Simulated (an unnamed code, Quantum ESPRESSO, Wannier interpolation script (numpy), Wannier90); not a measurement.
# MoP: Hall conductivities by two programs, part 2 of 2

Aim: run one cell of MoP through two programs and see how far the Hall conductivities agree.

unnamed code, and Quantum ESPRESSO with Wannier90; PBEsol, plane waves, spinors with spin–orbit coupling; Wannier interpolation.

So far. Step 4 (Sums over the zone): On the meshes from coarse to fine the spin Hall component z:xy at 300 K reads 245, 272 and 270 (hbar/e) S/cm. The last step changes it by under 1 %. Step 5 (The state with spin–orbit coupling, Quantum ESPRESSO): The run, held to time reversal, converged; its Fermi energy lies at 17.31 eV on this program's zero.

## 9. Interpolation on dense meshes

Level of this step: Wannier interpolation of PBEsol plane-wave DFT on spinors with spin-orbit coupling, PseudoDojo norm-conserving fully relativistic potentials; rigid bands, intrinsic parts (Wannier interpolation script (numpy)).

The same sums are made on Wannier90's model.

A script takes Wannier90's subspace and gauge as they are, with no iterations of its own, and reads the exact spin matrices. Pairs of states closer than 0.02 eV are damped in the spin and orbital sums (the key broadening serves the optics alone). Meshes are rounded to multiples of the Wannier mesh, and the results are averaged over the point group, which imposes its zeros and equalities. 

Input file berry.in:

```
seed = w
model = wannier90
reduce_mesh = true
fermi_energy = 17.31387
temperature = 300
threads = 2
electrons = 11
meshes = 30 30 24  60 60 48  95 95 76
outer_window = 3.17 49.8
frozen_window = 3.17 20.31
broadening = 0.2
plane = -0.0 -0.5 -0.5  0 1 0  0 0 1
plane_points = 61
node_window = 0.2
node_mesh = 14
```

Run with:

```sh
$ python berry.py berry.in
```

Output:

```text
Wannier interpolation of Berry-phase quantities

 bands 54, functions 26, k-points 100 (5 5 4), neighbours 8
 states in the outer window: 50 to 52; frozen: 14 to 18
 subspace: Omega_I = 23.8897 A^2 [...]; least singular value of the projections 1.12e-01; [...]; share on the trial orbitals 0.9555
 total spread 42.3542 A^2
   n      centre (A)                     spread (A^2)
   1    0.0000    0.0000    0.0000     2.6254
   2    0.0000    0.0000    0.0000     2.6254
   3    0.0000    0.0000    0.0000     2.7116
   4    0.0000    0.0000    0.0000     2.7116
   5    0.0000    0.0668    0.0000     2.6455
   6    0.0000    0.0668    0.0000     2.6455
[...]
sums are averaged over 24 operations of the point group (12 with time reversal)
 Fermi level of the model for 11 electrons at 300 K: 17.2775 eV (-36 meV from the typed one)
 model ready after 11 s

 anomalous Hall conductivity at the Fermi level (S/cm)
   mesh            T = 0: yz          zx          xy    |  T: yz          zx          xy       seconds   points summed
   30   30   24          0.0         0.0         0.0  |         0.0         0.0         0.0      23.7     21600
   60   60   48          0.0         0.0         0.0  |         0.0         0.0         0.0      14.5     13300
   95   95   76          0.0         0.0         0.0  |         0.0         0.0         0.0      43.4     40000
 mesh 30 30 24: spin Hall z:xy x:yz y:zx     281.1     237.4     118.9; orbital    2069.9    2603.7    3483.1; Nernst   0.000   0.000   0.000
 mesh 60 60 48: spin Hall z:xy x:yz y:zx     268.7     236.9      95.7; orbital    2086.5    2600.4    3482.1; Nernst   0.000   0.000   0.000
 mesh 95 95 76: spin Hall z:xy x:yz y:zx     263.1     242.0      82.8; orbital    2087.9    2600.0    3482.4; Nernst   0.000   0.000   0.000
 largest part removed by the averaging on the shifted mesh 30 30 24 (noise of model and mesh): ahc 1, shc 9, ohc 9

 at the Fermi level, T = 300 K: states below 11.000, density of states 0.779 /eV a cell
[...]
plasma energies xx yy zz (eV):    5.181    5.181    6.024
[...]
spin Hall conductivity ((hbar/e) S/cm); rows current, columns field
   x         0.0        0.0        0.0
             0.0        0.0      242.0
             0.0      -82.8        0.0
   y         0.0        0.0     -242.0
             0.0        0.0        0.0
            82.8        0.0        0.0
   z         0.0      263.1        0.0
          -263.1        0.0        0.0
             0.0        0.0        0.0
 orbital (atom-centred) Hall conductivity ((hbar/e) S/cm); rows current, columns field
   x         0.0        0.0        0.0
             0.0        0.0     2600.0
             0.0    -3482.4        0.0
   y         0.0        0.0    -2600.0
             0.0        0.0        0.0
          3482.4        0.0        0.0
   z         0.0     2087.9        0.0
         -2087.9        0.0        0.0
             0.0        0.0        0.0
[...]
curvature map on 61 x 61 points: largest |Omega| x y z (A^2)       12.5        0.0        0.0

 touching points of neighbouring bands within 0.2 eV: 7 found (2 s; the search isn't exhaustive)
    k (fractional)              lower band  E-EF (eV)  Chern number
   0.0001  -0.0001   0.2829       13      -0.057 line or unresolved
  -0.1241   0.1242   0.0000       11       0.180 line or unresolved
   0.1244  -0.1245   0.0000       11       0.180 line or unresolved
   0.1996  -0.1996   0.0000       11       0.033 line or unresolved
  -0.1997   0.1997   0.0000       11       0.033 line or unresolved
   0.2899  -0.2898   0.0000       11      -0.163 line or unresolved
  -0.2905   0.2905   0.0000       11      -0.164 line or unresolved

 done after 99 s
```

Run time: 99 s. Hardware: 2 threads of Arm Neoverse N1, shared host; peak memory 0.29 GiB; 3.1 min of CPU time.

Counting electrons on the dense mesh moves the Fermi energy by -36 meV from the typed one; the mesh and smearing of the self-consistent run and the miss of the model all enter. All sums of the script use the moved value.

The model follows the run's bands within 1.5 eV of the Fermi energy to 17 meV r.m.s. and 68 meV at worst, inside the 50 and 400 meV that were set as limits.

On the meshes from coarse to fine the spin Hall component z:xy at 300 K reads 281, 269 and 263 (hbar/e) S/cm. The last step changes it by about 2 %, so at the Fermi energy the sum has settled for this model.

## 10. Side by side

Potentials: PAW in the unnamed code, norm-conserving in Quantum ESPRESSO. Cutoffs 800 and 925.2 eV, self-consistent meshes 8×8×7 and 6×6×5, smearing 0.05 and 0.136 eV.

```csv
quantity,unnamed code,Quantum ESPRESSO
spin Hall conductivity ((hbar/e) S/cm),270,263
"miss along the path near the Fermi energy, r.m.s. (eV)",0.02313,0.0168
```

The runs together, line x:yz. Table of spin Hall conductivity, x:yz by shift of the Fermi energy, zero at the neutral filling; values in (hbar/e) S/cm:

| shift of the Fermi energy (eV) | unnamed code | Quantum ESPRESSO |
| --- | --- | --- |
| -1.50 | -139 | -158 |
| -1.40 | -263 | -284 |
| -1.30 | -335 | -375 |
| -1.20 | -368 | -426 |
| -1.10 | -323 | -352 |
| -1.00 | -124 | -140 |
| -0.90 | 102 | 123 |
| -0.80 | 248 | 240 |
| -0.65 | 289 | 302 |
| -0.55 | 337 | 349 |
| -0.45 | 387 | 384 |
| -0.35 | 383 | 361 |
| -0.25 | 339 | 314 |
| -0.15 | 290 | 274 |
| -0.05 | 257 | 249 |
| 0.00 | 242 | 242 |
| 0.05 | 228 | 233 |
| 0.15 | 198 | 219 |
| 0.25 | 178 | 205 |
| 0.35 | 172 | 196 |
| 0.45 | 160 | 191 |
| 0.55 | 123 | 147 |
| 0.65 | 58.1 | 76.4 |
| 0.80 | -5.3 | 32.7 |
| 0.90 | -10.3 | 28 |
| 1.00 | -20.9 | 21.6 |
| 1.10 | -42.9 | 13 |
| 1.20 | -58.2 | 8.4 |
| 1.30 | -31.2 | 7.6 |
| 1.40 | 17.2 | -18.7 |
| 1.50 | -85.5 | -62.6 |

## 11. Size in conductance quanta

The volume an atom is 14.35 Å³, and its cube root, d = 2.43 Å, serves as a length scale. One conductance quantum over that length gives (e²/h)/d = 3.874×10⁻⁵ S / 2.43×10⁻⁸ cm = 1594 S/cm. The computed 263 (ħ/e) × S/cm is 0.16 of that. For a sample with a resistivity of 50 μΩ cm (σ = 2×10⁴ S/cm, a value assumed for the example) the spin Hall angle, θ = (2e/ħ) σ_s/σ, would be 2 × 263/20000 = 2.6 %; authors who leave out the factor 2 quote half of that.

## 12. Outcome

* spin Hall conductivity, the unnamed code: 270 (hbar/e) S/cm
* spin Hall conductivity, Quantum ESPRESSO: 263 (hbar/e) S/cm

What this shows: The spin Hall conductivities, 270 and 263, differ by 2.6 % of the larger. Over the scan the two curves (x:yz) lie furthest apart at a shift of 1.20 eV (-58.2 against 8.4), which is 16 % of the larger curve's peak. Both models are summed by one script on like meshes, so this tests the states and the Wannier functions, not the sum. The spin operators differ too: projected for the unnamed code, exact for Quantum ESPRESSO. postw90, at 0 K, on coarse meshes and at the typed Fermi energy (+36 meV from the one used above), gives a spin Hall component z:xy of 13.3 on 20×20×16; sums at 0 K on such meshes scatter, so these are rough checks. The orbital Hall values in the logs, 1916 and 2088, use the same shells but different trial orbitals. Only the intrinsic part is computed; wherever there are carriers, scattering adds side-jump and skew parts of either sign.

[Logs and program files are shortened in this print: banners, set-up blocks, solver, clock and traceback lines can be left out without a mark of their own.]

[Logs are printed without paths, hosts, clocks, repeated set-up lines and the standing remarks that a program may print on its own settings, such as how far it seeks lower states.]

[Hosts, paths, dates, database ids (printed as entryN), source tags and the programs' standing remarks are cut or masked in the printed files.]

[Where a cell is said to come from a database of computed structures, the database is the Materials Project.]

[Lattice constants of own cells that a recipe calls measured were typed without a cited source.]

[This study's Quantum ESPRESSO runs used version 7.5.]
